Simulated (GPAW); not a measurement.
## Optical response of AlP

Wanted: where AlP starts to absorb, how strongly, and its refractive index. The cell comes from an older database entry, whose edges can differ from later determinations, mostly by under a per cent.

Main program and level: GPAW 26.7.0; DFT, PBE, plane-wave PAW (GPAW data sets), scalar-relativistic, RPA, optical limit.

The database entry behind the starting cell differs from later determinations by our own check (0.1 to 0.3 % short, probably kX units), so it need not match the best structure at ambient conditions.

### Step 1. The structure

Symmetry: F-43m, No. 216, cubic system. The conventional cell has a = 5.451 Å, b = 5.451 Å, c = 5.451 Å, α = 90.00°, β = 90.00°, γ = 90.00°. Nearest to P lie 4 Al at 2.36 Å. Nearest to Al lie 4 P at 2.36 Å. Farther neighbours are not listed.

### Step 2. Ground state

The self-consistent density comes first; it also tells whether there is a gap, which decides the occupations and the need for a Drude term.

This step: DFT, PBE, plane-wave PAW (GPAW data sets), scalar-relativistic, ground state (GPAW 26.7.0).

gs.py

```python
from ase import Atoms
from ase.dft.bandgap import bandgap
from gpaw import GPAW, PW, FermiDirac

atoms = Atoms(['P', 'Al'],
              cell=[[0.000000000000, 2.725500000000, 2.725500000000],
                    [2.725500000000, 0.000000000000, 2.725500000000],
                    [2.725500000000, 2.725500000000, 0.000000000000]],
              scaled_positions=[[0.750000000000, 0.750000000000, 0.750000000000],
                                [0.000000000000, 0.000000000000, 0.000000000000]],
              pbc=[True, True, True])
atoms.calc = GPAW(mode=PW(500), xc='PBE', kpts={'size': (7, 7, 7), 'gamma': True},
                  occupations=FermiDirac(0.05), maxiter=150, txt='gs.txt')
print('energy (eV)', atoms.get_potential_energy())
print('Fermi level (eV)', atoms.calc.get_fermi_level())
print('valence electrons', atoms.calc.get_number_of_electrons())
print('gap (eV)', bandgap(atoms.calc, output=None)[0])
print('direct gap (eV)', bandgap(atoms.calc, direct=True, output=None)[0])
atoms.calc.write('gs.gpw')
```

Launch:

```sh
> OMP_NUM_THREADS=1 python gs.py
```

Numbers of over 12 decimals in the logs are rounded to 6 here.

What it wrote:

```text
__  _  _
 | _ |_)|_||  |
 |__||  | ||/\| - 26.7.0

Versions:
  Python: 3.12.14
  ASE:    3.29.0
  Numpy:  2.5.5
  Scipy:  1.18.1
  Libxc:  7.0.0

Input parameters:
  mode=PW(ecut=500.0),
  kpts=MonkhorstPack(size=(7, 7, 7), gamma=True),
  maxiter=150,
  occupations=Occupations(name='fermi-dirac', width=0.05, fixmagmom=False),
  xc=XC(name='PBE')

Diagonalizing LCAO Hamiltonian
Converting LCAO to pw mode

                    P

       Al

Atoms  # Å, Bohr magnetons
|   | symbol |        x |        y |        z |    initial magnetic moments |
| 0 |      P | 4.088250 | 4.088250 | 4.088250 | ( 0.0000,  0.0000,  0.0000) |
| 1 |     Al | 0.000000 | 0.000000 | 0.000000 | ( 0.0000,  0.0000,  0.0000) |

Unit cell  # Å
| periodic |        x |        y |        z |  lengths |    angles |
|      yes | 0.000000 | 2.725500 | 2.725500 | 3.854439 | 60.000000 |
|      yes | 2.725500 | 0.000000 | 2.725500 | 3.854439 | 60.000000 |
|      yes | 2.725500 | 2.725500 | 0.000000 | 3.854439 | 60.000000 |

Number of symmetries: 24
Symmetry operations  # r_c * U_cc + t_c -> r_c
|    | kind |            matrix            |
|  0 |  E   |  1, 0, 0,  0, 1, 0,  0, 0, 1 |
|  1 |  σ   |  1, 0, 0,  0, 0, 1,  0, 1, 0 |
|  2 |  σ   |  1, 0,-1,  0, 1,-1,  0, 0,-1 |
|  3 |  C3  |  1, 0,-1,  0, 0,-1,  0, 1,-1 |
|  4 |  C3  |  1,-1, 0,  0,-1, 1,  0,-1, 0 |
|  5 |  σ   |  1,-1, 0,  0,-1, 0,  0,-1, 1 |
|  6 |  σ   |  0, 1, 0,  1, 0, 0,  0, 0, 1 |
|  7 |  C3  |  0, 1, 0,  0, 0, 1,  1, 0, 0 |
|  8 |  C2  |  0, 1,-1,  1, 0,-1,  0, 0,-1 |
|  9 |  S4  |  0, 1,-1,  0, 0,-1,  1, 0,-1 |
| 10 |  C3  |  0, 0, 1,  1, 0, 0,  0, 1, 0 |
| 11 |  σ   |  0, 0, 1,  0, 1, 0,  1, 0, 0 |
| 12 |  S4  |  0, 0,-1,  1, 0,-1,  0, 1,-1 |
| 13 |  C3  |  0, 0,-1,  0, 1,-1,  1, 0,-1 |
| 14 |  S4  |  0,-1, 1,  1,-1, 0,  0,-1, 0 |
| 15 |  C2  |  0,-1, 1,  0,-1, 0,  1,-1, 0 |
| 16 |  C3  |  0,-1, 0,  1,-1, 0,  0,-1, 1 |
| 17 |  S4  |  0,-1, 0,  0,-1, 1,  1,-1, 0 |
| 18 |  S4  | -1, 1, 0, -1, 0, 1, -1, 0, 0 |
| 19 |  C3  | -1, 1, 0, -1, 0, 0, -1, 0, 1 |
| 20 |  C3  | -1, 0, 1, -1, 1, 0, -1, 0, 0 |
| 21 |  S4  | -1, 0, 1, -1, 0, 0, -1, 1, 0 |
| 22 |  σ   | -1, 0, 0, -1, 1, 0, -1, 0, 1 |
| 23 |  C2  | -1, 0, 0, -1, 0, 1, -1, 1, 0 |

BZ-sampling:
  Number of BZ points: 343
  Number of IBZ points: 20

  Monkhorst-Pack size: [7, 7, 7]
  Monkhorst-Pack shift: [0, 0, 0]

K-points  # in reciprocal-cell coordinates
|     |                                coordinates |     weight |
|   0 | (  0.00000000,   0.00000000,   0.00000000) | 0.00291545 |
|   1 | (  0.14285714,   0.14285714,   0.00000000) | 0.01749271 |
|   2 | (  0.14285714,   0.14285714,   0.14285714) | 0.02332362 |
|   3 | (  0.28571429,   0.14285714,   0.14285714) | 0.03498542 |
|   4 | (  0.28571429,   0.28571429,   0.00000000) | 0.01749271 |
|   5 | (  0.28571429,   0.28571429,   0.14285714) | 0.06997085 |
|   6 | (  0.28571429,   0.28571429,   0.28571429) | 0.02332362 |
|   7 | (  0.42857143,  -0.28571429,  -0.28571429) | 0.03498542 |
|   8 | (  0.42857143,   0.28571429,  -0.42857143) | 0.13994169 |
|   9 | (  0.42857143,   0.28571429,  -0.28571429) | 0.06997085 |
| ... |                                            |            |
|  19 | (  0.42857143,   0.42857143,   0.42857143) | 0.02332362 |

Plane wave coefficients: 1040
Cutoff: 500.0 eV

Spin-components: 1 (collinear spins)
Bands:           8
Projectors:      10
Spin-degeneracy: 2
Datatype:        complex128

Parallelization:
  kpt:    1
  domain: 1
  band:   1

Density:
  Valence electrons: 8.0
  Components: 1
  Grid points: [20 20 20]
  Charge: 0.0  # |e|

Potential:
  Grid points: [20 20 20]

species:
  P:
    name:    Phosphorus
    id:
    Z:       15.0
    valence: 5
    core:    10
    charge:  0.0  # [|e|]
    compensation charges:
      type: gauss
      rc: 0.30  # [Å]
      lmax: 2
    cutoffs:
      filter: 1.69  # [Å]
      core: 1.81  # [Å]
    projectors
    | kind |    occ | energy [eV] | rcut [Å] |
    |   3s |  2.000 |     -13.968 |    0.953 |
    |   3p |  3.000 |      -5.506 |    0.953 |
    |    s |        |      13.244 |    0.953 |
    |    p |        |      21.705 |    0.953 |
    |    d |        |       0.000 |    0.953 |

    Using partial waves for P as LCAO basis

  Al:
    name:    Aluminium
    id:
    Z:       13.0
    valence: 3
    core:    10
    charge:  0.0  # [|e|]
    compensation charges:
      type: gauss
      rc: 0.34  # [Å]
      lmax: 2
    cutoffs:
      filter: 1.91  # [Å]
      core: 2.36  # [Å]
    projectors
    | kind |    occ | energy [eV] | rcut [Å] |
    |   3s |  2.000 |      -7.753 |    1.085 |
    |   3p |  1.000 |      -2.712 |    1.085 |
    |    s |        |      19.459 |    1.085 |
    |    p |        |      24.499 |    1.085 |
    |    d |        |       0.000 |    1.085 |

    Using partial waves for Al as LCAO basis

Reference energy: -15906.336924  # eV

eigensolver:
  PPCG
  Converge bands: occupied
  niter=2

density mixing:
  MSR1-Mixer
  Pratt-step length: 0.05
  Maximum mixing coefficient: 0.75
  Old densities: 10
  SVD Regularization: 0.005
  Good broyden scale: 1.0
  Trust region scale: 1.0
  Backstep threshold: 4.0
  History deletion threshold: 6.0
  Fourier metric: weight=20.0, sigma=0.015

occupation numbers:
  Fermi-Dirac:
    width: 0.0500  # eV

poisson solver:
  ecut: 4000.0  # eV

xc functional:
  name: PBE with 2 nearest neighbor stencil

convergence criteria:
- Maximum [total energy] change in last 3 cyles: 0.0005 eV / valence electron
- Maximum integral of absolute [dens]ity change: 0.0001 electrons / valence electron
- Maximum integral of absolute [eigenst]ate change: 4e-08 eV^2 / valence electron
maximum number of iterations: 150

SCF iterations
|iter     |      energy | eigst |  dens |
|iter:   1||  -10.564893 | -0.22 |       |
|iter:   2||  -10.519186 | -2.24 | -0.78 |
|iter:   3||  -10.321194 | -1.62 | -0.81 |
|iter:   4||  -10.322796 | -3.02 | -1.48 |
|iter:   5||  -10.323139c| -4.23 | -2.04 |
|iter:   6||  -10.323184c| -5.63 | -2.76 |
|iter:   7||  -10.323186c| -7.10 | -3.65 |
|iter:   8||  -10.323186c| -8.33c| -4.21c|

Converged in 8 steps
SCF loop duration: 1.574 s (0.197 s/step)
Energy contributions relative to reference atoms: (reference = -15906.336924)

Energy contributions:
  Kinetic:          15.296583
  Coulomb:         -13.375942
  Zero:             -0.021386
  External:          0.000000
  Xc:              -12.222441
  Entropy:          -0.000000
  Spinorbit:         0.000000
  ----------------------------
  Free energy:     -10.323186
  Extrapolated:    -10.323186

dipole moment: (-6.402293, -6.402293, -6.402293)  # |e|*Ang

Fermi level: 5.133
Eigenvalues  # (at kpt = [0.000, 0.000, 0.000])
| band index |      eig [eV] | occ [0-2] |
|          0 |        -7.238 |     2.000 |
|          1 |         4.298 |     2.000 |
|          2 |         4.298 |     2.000 |
|          3 |         4.298 |     2.000 |
|          4 |         7.641 |     0.000 |
|          5 |         8.862 |     0.000 |
|          6 |         8.862 |     0.000 |
|          7 |         8.862 |     0.000 |

Gap: 1.696 eV
Transition (v -> c):
  (s=0, k=0, n=3, [0.00, 0.00, 0.00]) -> (s=0, k=16, n=4, [0.43, 0.43, 0.00])
Direct/indirect transitions are different
Direct gap: 3.343 eV
Transition at: (s=0, k=0, n=3, [0.00, 0.00, 0.00])

--- standard output ---
energy (eV) -10.323186
Fermi level (eV) 5.133052
valence electrons 8.0
gap (eV) 1.696117
direct gap (eV) 3.343276
```

It took 4.2 s on 1 thread of Intel Xeon Platinum 8488C (Sapphire Rapids), shared host; peak memory 0.13 GiB.

This step gave:

| Property | Result |
| --- | --- |
| energy | -10.32 eV |
| Fermi energy | 5.133 eV |
| gap on the k-mesh | 1.696 eV |
| direct gap on the mesh | 3.343 eV |
| electrons | 8 |

There is a gap, 1.70 eV on this mesh (points off the mesh can give less), so no carriers' term is needed.

### Step 3. Bands for the response

The response needs many more empty bands than the density does.

This step: DFT, PBE, plane-wave PAW (GPAW data sets), scalar-relativistic, bands at fixed density (GPAW 26.7.0).

nscf.py

```python
from ase.dft.bandgap import bandgap
from gpaw import GPAW, FermiDirac

calc = GPAW('gs.gpw').fixed_density(kpts={'size': (11, 11, 11), 'gamma': True}, nbands=31, convergence={'bands': 25},
                                    occupations=FermiDirac(0.001), txt='nscf.txt')
print('gap (eV)', bandgap(calc, output=None)[0])
print('direct gap (eV)', bandgap(calc, direct=True, output=None)[0])
print('top band over the Fermi level (eV)', min(calc.get_eigenvalues(kpt=k)[24] for k in range(len(calc.get_ibz_k_points()))) - calc.get_fermi_level())
calc.write('full.gpw', mode='all')
```

Launch:

```sh
> OMP_NUM_THREADS=1 python nscf.py
```

What it wrote:

```text
Diagonalizing LCAO Hamiltonian
Converting LCAO to pw mode
convergence criteria:
- Maximum integral of absolute [eigenst]ate change: 4e-08 eV^2 / valence electron
maximum number of iterations: 150

SCF iterations
|iter     |      energy | eigst |  dens |
|iter:   1||             | +3.43 |       |
|iter:   2||             | +1.68 |       |
|iter:   3||             | -0.48 |       |
|iter:   4||             | -1.82 |       |
|iter:   5||             | -3.29 |       |
|iter:   6||             | -4.45 |       |
|iter:   7||             | -5.89 |       |
|iter:   8||             | -6.90 |       |
|iter:   9||             | -7.61c|       |
SCF steps: 9
  __  _  _
 | _ |_)|_||  |
 |__||  | ||/\| - 26.7.0

Versions:
  Python: 3.12.14
  ASE:    3.29.0
  Numpy:  2.5.5
  Scipy:  1.18.1
  Libxc:  7.0.0

Input parameters:
  mode=PW(ecut=500.0),
  convergence={'bands': 25},
  gpts=array([20, 20, 20]),
  kpts=MonkhorstPack(size=(11, 11, 11), gamma=True),
  maxiter=150,
  nbands=31,
  occupations=Occupations(name='fermi-dirac', width=0.001, fixmagmom=False),
  parallel={},
  xc=XC(name='PBE')

--- standard output ---
gap (eV) 1.619547
direct gap (eV) 3.343276
top band over the Fermi level (eV) 27.584211
```

Elapsed: 15 s, on 1 thread; peak memory 0.18 GiB.

This step gave:

- gap on the k-mesh: 1.620 eV

### Step 4. Dielectric function, RPA

Local fields let the induced charge screen the field inside the cell, which as a rule lowers ε, most along directions where the density is uneven.

This step: DFT, PBE, plane-wave PAW (GPAW data sets), scalar-relativistic, RPA, optical limit (GPAW 26.7.0).

df.py

```python
from gpaw.response.df import DielectricFunction

df = DielectricFunction('full.gpw', frequencies={'type': 'nonlinear', 'domega0': 0.03, 'omega2': 8},
                        ecut=50,
                        eta=0.15,
                        nbands=25,
                        txt='df.txt')
for direction in ['x']:
    df.get_dielectric_function(xc='RPA', direction=direction, filename=f'df_{direction}.csv')
```

Launch:

```sh
> OMP_NUM_THREADS=1 python df.py
```

What it wrote:

```text
Using integrator: PointIntegrator
NonLinearFrequencyDescriptor(from 0.000 to 44.193 eV, 449 points)
Nonperiodic BCs:  [False False False]
Using integrator: PointIntegrator
NonLinearFrequencyDescriptor(from 0.000 to 44.193 eV, 449 points)
Nonperiodic BCs:  [False False False]

Calculating chi0 body with:
    Ground state adapter containing:
    Number of spins: 1
    Number of kpoints: 1331
    Number of irreducible kpoints: 56
    Number of completely occupied states: 4
    Number of partially occupied states: 4

    Linear response parametrization:
    q_c: [0.0, 0.0, 0.0]
    Number of frequency points: 449
    Planewave cutoff: 50.0
    Number of bands: 25
    Number of planewaves: 27
    Broadening (eta): 0.15

Integrating chi0 body.

Symmetries of q_c:
    Direct symmetries (Uq -> q): 24
    Indirect symmetries (TUq -> q): 24
In total 48 allowed symmetries.

56 groups of equivalent kpoints. 95.792637% reduction.

Integral kind: spectral function

Calculating chi0 optical extensions with:
    Ground state adapter containing:
    Number of spins: 1
    Number of kpoints: 1331
    Number of irreducible kpoints: 56
    Number of completely occupied states: 4
    Number of partially occupied states: 4

    Linear response parametrization:
    Number of frequency points: 449
    Planewave cutoff: 50.0
    Number of bands: 25
    Number of planewaves: 27
    Broadening (eta): 0.15
Integrating chi0 head and wings.

Symmetries of q_c:
    Direct symmetries (Uq -> q): 24
    Indirect symmetries (TUq -> q): 24
In total 48 allowed symmetries.

56 groups of equivalent kpoints. 95.792637% reduction.

Integral kind: spectral function wings
```

Wall time 3.4 s (1 thread); peak memory 0.21 GiB.

Numbers from this step:

```
electronic dielectric constant ε∞, mean over x, y and z (by symmetry where fewer were run) : 7.623
main peak of Im epsilon, first axis                                                        : 4.516 eV
```

Some rows of df_x.csv (energy; Re and Im without local fields; Re and Im with them):

```text
0.000000, 8.661274, -0.000000, 7.623517, 0.000000
0.429336, 8.721322, 0.042525, 7.673514, 0.035403
0.878195, 8.919896, 0.092229, 7.838793, 0.076742
1.347938, 9.304509, 0.158038, 8.158687, 0.131383
1.840057, 9.970915, 0.258702, 8.712386, 0.214834
2.356191, 11.132698, 0.444587, 9.676715, 0.368983
2.898142, 13.387972, 0.919366, 11.550119, 0.766485
3.467895, 18.874534, 3.874442, 16.055740, 3.308689
4.067647, 21.182940, 17.697169, 17.539562, 13.933624
4.699832, 1.744594, 20.809089, 2.313311, 17.333620
5.367152, -2.953526, 14.634498, -1.569886, 11.743466
6.072622, -6.059017, 7.987708, -4.755597, 7.222496
6.819608, -4.456360, 5.186987, -3.209460, 4.655512
7.611886, -3.949794, 4.379461, -2.697633, 4.150213
8.453705, -3.436339, 2.389053, -2.587717, 2.616854
9.349861, -2.789079, 1.959865, -1.904604, 2.477866
10.305790, -2.209710, 1.373453, -1.499198, 1.916754
11.327680, -1.443997, 0.755988, -1.227795, 1.063214
12.422601, -0.934983, 0.484143, -0.795773, 0.697012
13.598673, -0.499610, 0.317948, -0.417986, 0.417495
```

Values under the direct gap are tails of Lorentzian lines. Im ε, E ∥ x against photon energy; read off at these points:

photon energy (eV), Im ε, E ∥ x and a bar:
```
     0.00        0.0 
     0.50        0.0 
     1.00        0.1 
     1.50        0.2 
     2.00        0.3 
     2.50        0.4 #
     3.00        0.9 #
     3.50        3.8 #####
     4.00       11.8 #################
     4.50       20.8 ##############################
     5.00       15.8 #######################
     5.50       12.1 ##################
     5.66       14.1 ####################
     6.00        7.9 ###########
     6.50        6.8 ##########
     7.00        4.5 #######
     7.50        4.5 #######
     8.00        4.0 ######
     8.50        2.6 ####
     9.00        2.3 ###
     9.50        2.1 ###
    10.00        1.6 ##
    10.50        1.6 ##
    11.00        1.1 ##
    11.50        0.9 #
    12.00        0.9 #
    12.50        0.7 #
    13.00        0.5 #
    13.50        0.4 #
```

The Re ε, E ∥ x by photon energy:

| photon energy (eV) | Re ε, E ∥ x |
| --- | --- |
| 0.0 | 7.62 |
| 0.5 | 7.69 |
| 1.0 | 7.91 |
| 1.5 | 8.30 |
| 2.0 | 8.96 |
| 2.5 | 10.1 |
| 3.0 | 12.1 |
| 3.5 | 16.4 |
| 4.0 | 17.6 |
| 4.5 | 7.34 |
| 5.0 | -0.637 |
| 5.5 | -0.428 |
| 6.0 | -5.31 |
| 6.5 | -4.05 |
| 7.0 | -2.75 |
| 7.5 | -2.76 |
| 8.0 | -3.06 |
| 8.5 | -2.55 |
| 9.0 | -1.74 |
| 9.5 | -2.27 |
| 10.0 | -1.28 |
| 10.5 | -1.71 |
| 11.0 | -1.28 |
| 11.5 | -1.15 |
| 12.0 | -0.949 |
| 12.5 | -0.766 |
| 13.0 | -0.635 |
| 13.5 | -0.465 |

The reflectivity at normal incidence, E ∥ x has structure finer than the step of the table below, so its rows give means over 0.5 eV, whole bins alone (the curve runs from 0 to 14.0 eV). Peaks (eV: height): 5.87: 58.5, 6.66: 55.0, 8.15: 54.7, 9.62: 56.1, 10.74: 54.3, 11.48: 52.9, 12.92: 51.7.

Table of reflectivity at normal incidence, E ∥ x by photon energy; means over each step:

photon energy (eV), reflectivity at normal incidence, E ∥ x (%) and a bar from the least value:
```
      0.5       22.1 
      1.0       22.6 
      1.5       23.5 #
      2.0       25.0 ###
      2.5       27.2 #####
      3.0       30.8 ########
      3.5       37.1 #############
      4.0       43.4 ###################
      4.5       49.1 ########################
      5.0       49.7 #########################
      5.5       49.2 ########################
      6.0       55.6 ##############################
      6.5       52.1 ###########################
      7.0       47.7 #######################
      7.5       46.0 #####################
      8.0       50.3 #########################
      8.5       52.4 ###########################
      9.0       45.2 #####################
      9.5       50.6 ##########################
     10.0       43.2 ###################
     10.5       49.2 ########################
     11.0       50.2 #########################
     11.5       50.3 #########################
     12.0       47.5 #######################
     12.5       48.0 #######################
     13.0       50.1 #########################
     13.5       46.1 #####################
```

Table of refractive index n and extinction k by photon energy:

| photon energy (eV) | n | k |
| --- | --- | --- |
| 0.0 | 2.76 | 0 |
| 0.5 | 2.77 | 0.00748 |
| 1.0 | 2.81 | 0.0159 |
| 1.5 | 2.88 | 0.0266 |
| 2.0 | 2.99 | 0.0421 |
| 2.5 | 3.17 | 0.0689 |
| 3.0 | 3.48 | 0.132 |
| 3.5 | 4.08 | 0.462 |
| 4.0 | 4.40 | 1.34 |
| 4.5 | 3.83 | 2.71 |
| 5.0 | 2.76 | 2.87 |
| 5.5 | 2.42 | 2.51 |
| 6.0 | 1.45 | 2.72 |
| 6.5 | 1.39 | 2.45 |
| 7.0 | 1.13 | 2.01 |
| 7.5 | 1.13 | 2.01 |
| 8.0 | 1.00 | 2.02 |
| 8.5 | 0.727 | 1.75 |
| 9.0 | 0.743 | 1.51 |
| 9.5 | 0.635 | 1.64 |
| 10.0 | 0.634 | 1.30 |
| 10.5 | 0.555 | 1.42 |
| 11.0 | 0.444 | 1.22 |
| 11.5 | 0.377 | 1.14 |
| 12.0 | 0.418 | 1.06 |
| 12.5 | 0.361 | 0.946 |
| 13.0 | 0.294 | 0.849 |
| 13.5 | 0.295 | 0.743 |

Values under the direct gap are tails of Lorentzian lines. The loss function −Im 1/ε at q → 0, E ∥ x by energy loss; read off at these points:

| energy loss (eV) | loss function −Im 1/ε at q → 0, E ∥ x |
| --- | --- |
| 0.0 | 0 |
| 0.5 | 7.0e-4 |
| 1.0 | 0.00143 |
| 1.5 | 0.00222 |
| 2.0 | 0.00314 |
| 2.5 | 0.00431 |
| 3.0 | 0.00626 |
| 3.5 | 0.0133 |
| 4.0 | 0.0263 |
| 4.5 | 0.0428 |
| 5.0 | 0.0630 |
| 5.5 | 0.0824 |
| 6.0 | 0.0874 |
| 6.5 | 0.108 |
| 7.0 | 0.161 |
| 7.5 | 0.161 |
| 8.0 | 0.157 |
| 8.5 | 0.196 |
| 9.0 | 0.278 |
| 9.5 | 0.219 |
| 10.0 | 0.377 |
| 10.5 | 0.292 |
| 11.0 | 0.384 |
| 11.5 | 0.418 |
| 12.0 | 0.526 |
| 12.5 | 0.649 |
| 13.0 | 0.766 |
| 13.5 | 1.07 |

Optical constants at common wavelengths, from n + ik = √ε:

| wavelength (nm) | n | k | R (%) | 1/α |
| --- | --- | --- | --- | --- |
| 1550 | 2.79 | 0.012 | 22.3 | 10.0 µm |
| 633 | 2.98 | 0.041 | 24.8 | 1.2 µm |
| 532 | 3.10 | 0.058 | 26.3 | 732 nm |
| 405 | 3.53 | 0.147 | 31.3 | 219 nm |
| 308 | 4.43 | 1.406 | 43.7 | 17 nm |
| 248 | 2.76 | 2.872 | 50.7 | 6.9 nm |
| 193 | 1.47 | 2.388 | 50.2 | 6.4 nm |

Below the direct gap, k and the depth come from the tails of the Lorentzian lines, not from transitions.

Rows near the edge hang on the gap, which this functional as a rule makes too small, and phonon-assisted absorption is left out.

### Step 5. Outcome

| Item | Value |
| --- | --- |
| electronic dielectric constant ε∞, mean over x, y and z (by symmetry where fewer were run) (RPA) | 7.62 |
| main peak of Im epsilon, first axis | 4.52 eV |

**Reading.** At this level (PBE, RPA) AlP has ε∞ = 7.62 and n = 2.79 at 1550 nm, and Im ε peaks at 4.5 eV. On the mesh the gap is 1.62 eV and the least direct gap 3.34 eV, so on this mesh the band edges lie at different points. Local fields change the static value along x from 8.66 to 7.62 (-12 %). Distinct maxima of Im ε, read by a parabola through the highest points, lie at 4.52 eV (21) and 5.66 eV (14). Excitons and phonon-assisted transitions are missing; PBE gaps are as a rule too small, which pulls the onset down and ε∞ up. The sum runs over mesh points, so small or evenly spaced maxima can still be ripples of the mesh.

[Machine, clock and banner lines and Python warnings are left out of the logs.]

[Logs are printed without paths, hosts, clocks, repeated set-up lines and the standing remarks that a program may print on its own settings, such as how far it seeks lower states.]

[Hosts, paths, dates, database ids (printed as entryN), source tags and the programs' standing remarks are cut or masked in the printed files.]
